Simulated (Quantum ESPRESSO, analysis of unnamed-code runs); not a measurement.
**Vibrations at H_i in LiCl (Fm-3m) from displaced atoms (Quantum ESPRESSO)**

Aim: the highest vibrational modes at H_i in LiCl (Fm-3m), charge +1, from forces under small displacements. Model: a cell of 64 host atoms with 1 H put in.

Calculated with Quantum ESPRESSO 7.5; Quantum ESPRESSO plane-wave DFT, PBE, GBRV 1.5 PBE potentials; relaxation and finite-displacement force constants of a defect supercell.

**1. Starting point**

The cell holds 65 atoms: 32 Li, 32 Cl and 1 H. Cell: a = 10.296 Å, b = 10.296 Å, c = 10.296 Å, α = 90.0°, β = 90.0°, γ = 90.0°. It derives from LiCl. Nearest the centre at fractional (0.375, 0.500, 0.500): H65 at 0.02 Å, Li57 at 1.29 Å, Cl31 at 1.29 Å, Cl53 at 2.85 Å, Li12 at 2.87 Å, Cl62 at 2.87 Å, Li27 at 2.87 Å, Li19 at 2.88 Å. The cell carries charge +1.

The host's cell was relaxed beforehand at this level; the supercell's shortest repeat is 10.3 Å, and it is sampled at the zone centre.

**2. Relaxation**

Harmonic modes want a structure without forces; the start is slightly displaced and has no symmetry.

pw.in reads:

```
&CONTROL
  calculation = 'relax'
  prefix = 'pwscf'
  outdir = './tmp'
  pseudo_dir = './pseudo'
  tprnfor = .true.
  disk_io = 'low'
  nstep = 90
  forc_conv_thr = 0.00047
  etot_conv_thr = 0.0001
/
&SYSTEM
  ibrav = 0
  nat = 65
  ntyp = 3
  ecutwfc = 45
  ecutrho = 360
  nbnd = 168
  occupations = 'smearing'
  smearing = 'fd'
  degauss = 0.00073499
  tot_charge = 1
  nosym = .true.
/
&ELECTRONS
  conv_thr = 6d-08
  electron_maxstep = 100
  mixing_beta = 0.5
/
&IONS
  ion_dynamics = 'bfgs'
/
ATOMIC_SPECIES
Li     6.9400 li_pbe_v1.4.uspp.F.UPF
Cl    35.4500 cl_pbe_v1.4.uspp.F.UPF
H      1.0080 h_pbe_v1.4.uspp.F.UPF
CELL_PARAMETERS angstrom
  10.2960653239    0.0000000000    0.0000000000
   0.0000000000   10.2960653239    0.0000000000
   0.0000000000    0.0000000000   10.2960653239
ATOMIC_POSITIONS crystal
Li     0.0000017922    0.0004352326   -0.0003993825
Li    -0.0012974741    0.2493376050    0.2485553026
Li     0.2500876212    0.0019525157    0.2492829205
Li     0.2490960505    0.2507136348    0.0005199370
Cl     0.0001535746   -0.0013555684    0.2499573840
Cl     0.0010129644    0.2480416579   -0.0006666854
Cl     0.2472301709   -0.0018786853   -0.0026831634
Cl     0.2496575034    0.2481534988    0.2503951962
Li     0.0002283655   -0.0002723336    0.4963334153
Li    -0.0007848040    0.2499293406    0.7501650761
Li     0.2477707954   -0.0006960231    0.7485744276
Li     0.2488216315    0.2515455884    0.4988235292
Cl    -0.0000473798    0.0012884386    0.7491497717
Cl    -0.0001627349    0.2501609316    0.5000929216
Cl     0.2482152563    0.0001109262    0.5019796253
Cl     0.2477460156    0.2512520065    0.7501738830
Li    -0.0009345372    0.5029143413    0.0011105112
Li    -0.0017472047    0.7501085603    0.2508401601
Li     0.2497249695    0.5009949096    0.2499030931
Li     0.2509720911    0.7520957364   -0.0009843502
Cl     0.0002959460    0.4993250224    0.2501854132
Cl    -0.0017295848    0.7491560345   -0.0002858315
Cl     0.2513093796    0.5016684364   -0.0019282042
Cl     0.2488423116    0.7509424524    0.2470973089
Li    -0.0006747770    0.4998582659    0.5018313039
Li     0.0010043699    0.7495232935    0.7494630339
Li     0.2496354985    0.5022195800    0.7493764245
Li     0.2495575780    0.7505136755    0.4998240535
Cl    -0.0002874169    0.4983769521    0.7499832148
Cl    -0.0006462389    0.7516988933    0.5009514632
Cl     0.2499648260    0.5009737424    0.4995048552
Cl     0.2515328084    0.7499921336    0.7508499106
Li     0.4981193400    0.0005050668   -0.0024594892
Li     0.4970347960    0.2495564176    0.2486889250
Li     0.7502390031    0.0032703123    0.2487882898
Li     0.7490909970    0.2502992463    0.0007182549
Cl     0.4997429998   -0.0003000131    0.2510233952
Cl     0.5007574364    0.2484940716   -0.0001153567
Cl     0.7500514083   -0.0015362441    0.0003785511
Cl     0.7487500713    0.2514161721    0.2502808052
Li     0.5001301077   -0.0008610498    0.4998272012
Li     0.4970895489    0.2483516896    0.7505286094
Li     0.7468989605    0.0012333962    0.7474561693
Li     0.7511024675    0.2487682231    0.5011348866
Cl     0.5001907785   -0.0022389644    0.7518198439
Cl     0.5021003759    0.2499041310    0.4996009404
Cl     0.7497670951   -0.0014206674    0.5016004950
Cl     0.7492090785    0.2499254224    0.7488442725
Li     0.4990878946    0.4981385241    0.0018313831
Li     0.4997755149    0.7514072195    0.2500194122
Li     0.7489883463    0.4995240630    0.2491838178
Li     0.7500115954    0.7494532860   -0.0004369461
Cl     0.4979915997    0.4988245326    0.2524097422
Cl     0.4990221023    0.7484643253    0.0004914397
Cl     0.7520502087    0.4978816797   -0.0003037886
Cl     0.7490791834    0.7474344285    0.2510706906
Li     0.4999658453    0.5001040813    0.4989039821
Li     0.5006625601    0.7492143154    0.7497918090
Li     0.7483854112    0.4982282998    0.7519456926
Li     0.7492612158    0.7504249395    0.4999507718
Cl     0.4993573100    0.4992599683    0.7509179467
Cl     0.4995602190    0.7497793667    0.5000323739
Cl     0.7517140164    0.5009914141    0.5005573978
Cl     0.7491789513    0.7479866551    0.7513833390
H      0.3764079851    0.4997950065    0.5007894528
K_POINTS gamma
```

The run is started by

```sh
> OMP_NUM_THREADS=1 mpirun -n 4 pw.x -in pw.in > pw.out
```

The program printed:

```text
[shortened: banners, details of potentials and solvers, and blank lines are left out]
     gamma-point specific algorithms are used
     one sub-group per band group will be used
     scalapack distributed-memory algorithm (size of sub-group:  2*  2 procs)
     bravais-lattice index     =            0
     lattice parameter (alat)  =      19.4567  a.u.
     unit-cell volume          =    7365.6397 (a.u.)^3
     number of atoms/cell      =           65
     number of atomic types    =            3
     number of electrons       =       320.00
     number of Kohn-Sham states=          168
     kinetic-energy cutoff     =      45.0000  Ry
     charge density cutoff     =     360.0000  Ry
     scf convergence threshold =      6.0E-08
     mixing beta               =       0.5000
     number of iterations used =            8  plain     mixing
     energy convergence thresh.=      1.0E-04
     force convergence thresh. =      4.7E-04
     Exchange-correlation=  SLA  PW   PBX  PBC
                           (   1   4   3   4   0   0   0)
     nstep                     =           90
     crystal axes: (cart. coord. in units of alat)
               a(1) = (   1.000000   0.000000   0.000000 )
               a(2) = (   0.000000   1.000000   0.000000 )
               a(3) = (   0.000000   0.000000   1.000000 )
     PseudoPot. # 1 for Li read from file:
     li_pbe_v1.4.uspp.F.UPF
     Pseudo is Ultrasoft, Zval =  3.0
     PseudoPot. # 2 for Cl read from file:
     cl_pbe_v1.4.uspp.F.UPF
     Pseudo is Ultrasoft + core correction, Zval =  7.0
[...]
PseudoPot. # 3 for H  read from file:
     h_pbe_v1.4.uspp.F.UPF
     Pseudo is Ultrasoft, Zval =  1.0
     atomic species   valence    mass     pseudopotential
     Li                3.00     6.94000     Li( 1.00)
     Cl                7.00    35.45000     Cl( 1.00)
     H                 1.00     1.00800     H ( 1.00)
     No symmetry found
     site n.     atom                  positions (alat units)
         1        Li     tau(   1) = (   0.0000018   0.0004352  -0.0003994  )
         2        Li     tau(   2) = (  -0.0012975   0.2493376   0.2485553  )
         3        Li     tau(   3) = (   0.2500876   0.0019525   0.2492829  )
         4        Li     tau(   4) = (   0.2490961   0.2507136   0.0005199  )
[...]
number of k points=     1  Fermi-Dirac smearing, width (Ry)=  0.0007
                       cart. coord. in units 2pi/alat
        k(    1) = (   0.0000000   0.0000000   0.0000000), wk =   2.0000000
     Dense  grid:   424897 G-vectors     FFT dimensions: ( 120, 120, 120)
     Smooth grid:   150354 G-vectors     FFT dimensions: (  90,  90,  90)
     starting charge     306.5760, renormalised to     320.0000
     Self-consistent Calculation
     iteration #  1     ecut=    45.00 Ry     beta= 0.50
     total energy              =   -1538.10673819 Ry
     estimated scf accuracy    <       0.74863820 Ry
     iteration #  2     ecut=    45.00 Ry     beta= 0.50
     total energy              =   -1538.14439469 Ry
     estimated scf accuracy    <       0.12508619 Ry
     iteration #  3     ecut=    45.00 Ry     beta= 0.50
     total energy              =   -1538.15429768 Ry
     estimated scf accuracy    <       0.01484770 Ry
[...]
c_bands:  2 eigenvalues not converged
[...]
c_bands:  2 eigenvalues not converged
[...]
estimated scf accuracy    <       0.00000729 Ry
     iteration #  8     ecut=    45.00 Ry     beta= 0.50
     total energy              =   -1538.16094639 Ry
     estimated scf accuracy    <       0.00000016 Ry
     iteration #  9     ecut=    45.00 Ry     beta= 0.50
     total energy              =   -1538.16094673 Ry
     estimated scf accuracy    <       0.00000020 Ry
     iteration # 10     ecut=    45.00 Ry     beta= 0.50
     End of self-consistent calculation
          k = 0.0000 0.0000 0.0000 ( 18765 PWs)   bands (ev):
   -43.6406 -42.5950 -42.4385 -42.4328 -42.4298 -42.3621 -41.8385 -41.8338
   -41.8231 -41.8205 -41.7999 -41.7795 -41.7730 -41.7644 -41.7624 -41.7554
   -41.7499 -41.7460 -41.7453 -41.7428 -41.7305 -41.7280 -41.7081 -41.6792
   -41.6786 -41.6514 -41.6297 -41.6029 -41.5972 -41.5607 -41.5454 -41.5136
[...]
the Fermi energy is     2.6832 ev
!    total energy              =   -1538.16094678 Ry
     estimated scf accuracy    <          8.5E-09 Ry
     smearing contrib. (-TS)   =       0.00000000 Ry
     internal energy E=F+TS    =   -1538.16094678 Ry
     The total energy is F=E-TS. E is the sum of the following terms:
     one-electron contribution =    -346.21812643 Ry
     hartree contribution      =     247.60343966 Ry
     xc contribution           =    -413.99214075 Ry
     ewald contribution        =   -1025.55411926 Ry
     convergence has been achieved in  10 iterations
     Forces acting on atoms (cartesian axes, Ry/au):
     atom    1 type  1   force =    -0.00185679   -0.00055263   -0.00131251
     atom    2 type  1   force =    -0.00275263   -0.00259994   -0.00291072
     atom    3 type  1   force =    -0.00031157   -0.00189270   -0.00071444
     atom    4 type  1   force =    -0.00094522   -0.00069001   -0.00141449
[...]
Total force =     0.263960     Total SCF correction =     0.000242
     BFGS Geometry Optimization
     Energy error            =      7.0E-02 Ry
     Gradient error          =      1.9E-01 Ry/Bohr
     number of scf cycles    =   1
     number of bfgs steps    =   0
     energy             new  =   -1538.1609467835 Ry
     new trust radius        =       0.1915259895 bohr
     new conv_thr            =       0.0000000600 Ry
ATOMIC_POSITIONS (crystal)
Li              -0.0000936393        0.0004068296       -0.0004668405
Li              -0.0014389486        0.2492039782        0.2484057032
Li               0.2500716075        0.0018552382        0.2492462009
Li               0.2490474698        0.2506781711        0.0004472379
[...]
Self-consistent Calculation
[...]
k = 0.0000 0.0000 0.0000 ( 18765 PWs)   bands (ev):
[...]
the Fermi energy is     3.0751 ev
!    total energy              =   -1538.34373769 Ry
[...]
convergence has been achieved in   7 iterations
     Forces acting on atoms (cartesian axes, Ry/au):
[...]
Total force =     0.001673     Total SCF correction =     0.000017
[...]
number of scf cycles    =  67
     number of bfgs steps    =  65
     energy             old  =   -1538.3437311461 Ry
     energy             new  =   -1538.3437376875 Ry
     CASE: energy            _new < energy            _old
     new trust radius        =       0.0042675695 bohr
[...]
ATOMIC_POSITIONS (crystal)
[...]
Self-consistent Calculation
     iteration #  1     ecut=    45.00 Ry     beta= 0.50
     total energy              =   -1538.34374434 Ry
     estimated scf accuracy    <       0.00000400 Ry
     iteration #  2     ecut=    45.00 Ry     beta= 0.50
     total energy              =   -1538.34374547 Ry
     estimated scf accuracy    <       0.00000045 Ry
     iteration #  3     ecut=    45.00 Ry     beta= 0.50
     total energy              =   -1538.34374564 Ry
     estimated scf accuracy    <       0.00000006 Ry
     iteration #  4     ecut=    45.00 Ry     beta= 0.50
     total energy              =   -1538.34374566 Ry
     estimated scf accuracy    <          1.0E-08 Ry
     iteration #  5     ecut=    45.00 Ry     beta= 0.50
     total energy              =   -1538.34374567 Ry
     estimated scf accuracy    <          1.4E-09 Ry
     iteration #  6     ecut=    45.00 Ry     beta= 0.50
     End of self-consistent calculation
          k = 0.0000 0.0000 0.0000 ( 18765 PWs)   bands (ev):
   -42.0102 -42.0088 -41.9586 -41.9547 -41.9482 -41.9477 -41.9130 -41.9118
   -41.8638 -41.8619 -41.8614 -41.8609 -41.8297 -41.8291 -41.8277 -41.8272
   -41.8264 -41.8249 -41.8064 -41.8052 -41.8050 -41.8047 -41.8041 -41.8029
   -41.8022 -41.8004 -41.7998 -41.7993 -41.7731 -41.7726 -41.7721 -41.7713
[...]
the Fermi energy is     3.0753 ev
!    total energy              =   -1538.34374567 Ry
     estimated scf accuracy    <          9.1E-11 Ry
     smearing contrib. (-TS)   =       0.00000000 Ry
     internal energy E=F+TS    =   -1538.34374567 Ry
     The total energy is F=E-TS. E is the sum of the following terms:
     one-electron contribution =    -348.02438466 Ry
     hartree contribution      =     248.73353217 Ry
     xc contribution           =    -414.06044125 Ry
     ewald contribution        =   -1024.99245192 Ry
     convergence has been achieved in   6 iterations
     Forces acting on atoms (cartesian axes, Ry/au):
     atom    1 type  1   force =    -0.00018044    0.00004693   -0.00002670
     atom    2 type  1   force =    -0.00000932    0.00013567    0.00004686
     atom    3 type  1   force =    -0.00001316   -0.00006011    0.00000988
     atom    4 type  1   force =     0.00003727    0.00006843   -0.00001158
[...]
Total force =     0.001514     Total SCF correction =     0.000019
     Energy error            =      8.0E-06 Ry
     Gradient error          =      4.2E-04 Ry/Bohr
     bfgs converged in  68 scf cycles and  66 bfgs steps
     (criteria: energy <  1.0E-04 Ry, force <  4.7E-04 Ry/Bohr)
     End of BFGS Geometry Optimization
     Final energy             =   -1538.3437456665 Ry
Begin final coordinates
ATOMIC_POSITIONS (crystal)
Li              -0.0018266886       -0.0003270171       -0.0005940498
Li               0.0001694779        0.2477807035        0.2484363188
Li               0.2492814761        0.0000847180        0.2472027253
Li               0.2487155439        0.2453053172       -0.0004298491
[...]
End final coordinates
   JOB DONE.
```

The job ended after 45 min (4 MPI ranks of Arm Neoverse V1, shared host; peak memory 2.6 GiB).

The steps of the relaxation (22 of 68):

```csv
step,energy less that of the first step (eV)
0,0.0000
3,-1.7736
6,-1.9196
10,-1.9565
13,-1.9684
16,-1.9802
19,-2.0075
22,-2.0638
26,-2.1894
29,-2.2800
32,-2.3187
35,-2.3888
38,-2.4197
41,-2.4552
45,-2.4702
48,-2.4752
51,-2.4803
54,-2.4827
57,-2.4846
61,-2.4859
64,-2.4868
67,-2.4871
```

The atoms that moved most (Å):

```csv
atom,dx,dy,dz,length
H65,-0.027,0.002,1.247,1.247
Li57,0.290,0.007,-0.290,0.410
Li27,-0.284,-0.014,0.283,0.401
Cl61,-0.188,0.007,-0.223,0.292
Cl31,0.168,-0.007,0.157,0.230
Li59,0.162,0.015,-0.034,0.166
Li19,0.001,-0.013,-0.152,0.152
Li12,0.014,-0.144,0.000,0.144
```

From the first step to the last the energy fell by 2.487 eV, and the largest move was 1.25 Å (H65).

**3. Displaced atoms**

Forces at +u and −u give one row of force constants by a central difference; the threshold is tighter, since small differences of forces are read.

5 atoms, the light atom and those nearest to it (Li27, Cl31, Li57, Cl61 and H65) are moved by ±0.015 Å along x, y and z, one at a time: 30 runs. The first:

pw.in reads:

```
&CONTROL
  calculation = 'scf'
  prefix = 'pwscf'
  outdir = './tmp'
  pseudo_dir = './pseudo'
  tprnfor = .true.
  disk_io = 'low'
/
&SYSTEM
  ibrav = 0
  nat = 65
  ntyp = 3
  ecutwfc = 45
  ecutrho = 360
  nbnd = 168
  occupations = 'smearing'
  smearing = 'fd'
  degauss = 0.00073499
  tot_charge = 1
  nosym = .true.
/
&ELECTRONS
  conv_thr = 1d-09
  electron_maxstep = 100
  mixing_beta = 0.5
  startingpot = 'file'
  startingwfc = 'file'
/
ATOMIC_SPECIES
Li     6.9400 li_pbe_v1.4.uspp.F.UPF
Cl    35.4500 cl_pbe_v1.4.uspp.F.UPF
H      1.0080 h_pbe_v1.4.uspp.F.UPF
CELL_PARAMETERS angstrom
  10.2960653239    0.0000000000    0.0000000000
   0.0000000000   10.2960653239    0.0000000000
   0.0000000000    0.0000000000   10.2960653239
ATOMIC_POSITIONS crystal
Li    -0.0018266886   -0.0003270171   -0.0005940498
Li     0.0001694779    0.2477807035    0.2484363188
[... 28 atom lines left out ...]
Cl     0.2662671627    0.5002887300    0.5147694377
[... 14 atom lines left out ...]
Cl     0.5010279698    0.2504244145    0.4963197938
[... 10 atom lines left out ...]
Li     0.5281231258    0.5007447665    0.4706978689
[... 3 atom lines left out ...]
Cl     0.4810676054    0.4999456706    0.7292303917
Cl     0.5013540284    0.7495679043    0.4963537046
[... 2 atom lines left out ...]
H      0.3738040455    0.4999565605    0.6218839325
K_POINTS gamma
```

The program printed:

```text
[shortened: banners, details of potentials and solvers, and blank lines are left out]
[banner, memory and clock lines left out]
     gamma-point specific algorithms are used
     one sub-group per band group will be used
     bravais-lattice index     =            0
     lattice parameter (alat)  =      19.4567  a.u.
     unit-cell volume          =    7365.6397 (a.u.)^3
     number of atoms/cell      =           65
     number of atomic types    =            3
     number of electrons       =       320.00
     number of Kohn-Sham states=          168
     kinetic-energy cutoff     =      45.0000  Ry
     charge density cutoff     =     360.0000  Ry
     scf convergence threshold =      1.0E-09
     mixing beta               =       0.5000
     number of iterations used =            8  plain     mixing
     Exchange-correlation=  SLA  PW   PBX  PBC
                           (   1   4   3   4   0   0   0)
     crystal axes: (cart. coord. in units of alat)
[...]
The initial density is read from file :
     ./tmp/pwscf.save/charge-density
     Self-consistent Calculation
     iteration #  1     ecut=    45.00 Ry     beta= 0.50
     total energy              =   -1538.34409130 Ry
     estimated scf accuracy    <       0.00792925 Ry
     iteration #  2     ecut=    45.00 Ry     beta= 0.50
[...]
total energy              =   -1538.34372180 Ry
     estimated scf accuracy    <          1.3E-09 Ry
     iteration # 10     ecut=    45.00 Ry     beta= 0.50
[...]
k = 0.0000 0.0000 0.0000 ( 18765 PWs)   bands (ev):
   -42.0158 -42.0108 -41.9598 -41.9516 -41.9500 -41.9445 -41.9118 -41.9094
[...]
the Fermi energy is     3.0743 ev
!    total energy              =   -1538.34372180 Ry
     estimated scf accuracy    <          2.2E-11 Ry
[...]
convergence has been achieved in  10 iterations
     Forces acting on atoms (cartesian axes, Ry/au):
     atom    1 type  1   force =    -0.00018473    0.00004651   -0.00002218
[...]
Total force =     0.002424     Total SCF correction =     0.000007
```

It took 42 s on 4 MPI ranks; peak memory 2.2 GiB; 2.8 min of CPU time.

Force on H65 when it is itself moved (eV/Å):

```csv
move,Fx,Fy,Fz
−x,0.0439,0.0004,0.0067
+x,-0.0542,0.0004,0.0086
−y,-0.0052,0.0286,0.0076
+y,-0.0052,-0.0278,0.0076
−z,-0.0062,0.0004,0.0566
+z,-0.0042,0.0004,-0.0414
```

The 30 runs took 21 min together.

**4. The modes**

The force constants among the moved atoms are symmetrised, corrected on the diagonal by the sum over all atoms, weighted by the masses and diagonalised.

Frequencies (cm⁻¹): 77, 117, 118, 124, 127, 159, 160, 293, 297, 322, 334, 339, 718, 950, 958.

The highest, neighbours within 1.3 cm⁻¹ together:

```csv
mode (cm⁻¹),modes,mostly on,share
958,1,H65,0.98
950,1,H65,0.96
718,1,H65,0.98
339,1,2 Li atoms,0.52
334,1,2 Cl atoms,0.52
322,1,2 Li atoms,1.00
297,1,2 Li atoms,0.97
293,1,2 Li atoms,0.98
```

With one mass changed (modes that lie mostly on that atom and can be followed):

```csv
atom,new mass (u),mode (cm⁻¹),with the new mass (cm⁻¹),old over new
H65,2.014,958,685,1.398
H65,2.014,950,687,1.382
H65,2.014,718,513,1.400
```

**5. Summary of results**

| Property | Result |
| --- | --- |
| atoms displaced | 5 |
| highest modes | 958, 950, 718, 339 cm⁻¹ |
| highest mode lies on | H65, share 0.98 |

**Reading.** The highest mode lies at 958 cm⁻¹, with a share of 0.98 on H65. In the relaxed cell the nearest neighbours of H65 are Cl61 at 1.56 Å, Cl31 at 1.56 Å and Li57 at 2.22 Å. A mass of 2.01 u on H65 moves the 958 cm⁻¹ mode to 685 cm⁻¹, a ratio of 1.398 against 1.414 for the atom alone on a fixed wall. The host's spectrum isn't part of this session; modes inside it are discrete here only because the other atoms are held. The runs told in this session's steps took 66 min of wall time together, on 4 MPI ranks. Limits: harmonic modes at zero temperature, one cell at the zone centre, and PBE's own bond lengths, which move frequencies by a few per cent; hydrogen in a bridge or a short hydrogen bond is strongly anharmonic, and modes on the outer displaced atoms depend on the cut.

[Logs are printed without paths, hosts, clocks, repeated set-up lines and the standing remarks that a program may print on its own settings, such as how far it seeks lower states.]

[Hosts, paths, dates, database ids (printed as entryN), source tags and the programs' standing remarks are cut or masked in the printed files.]
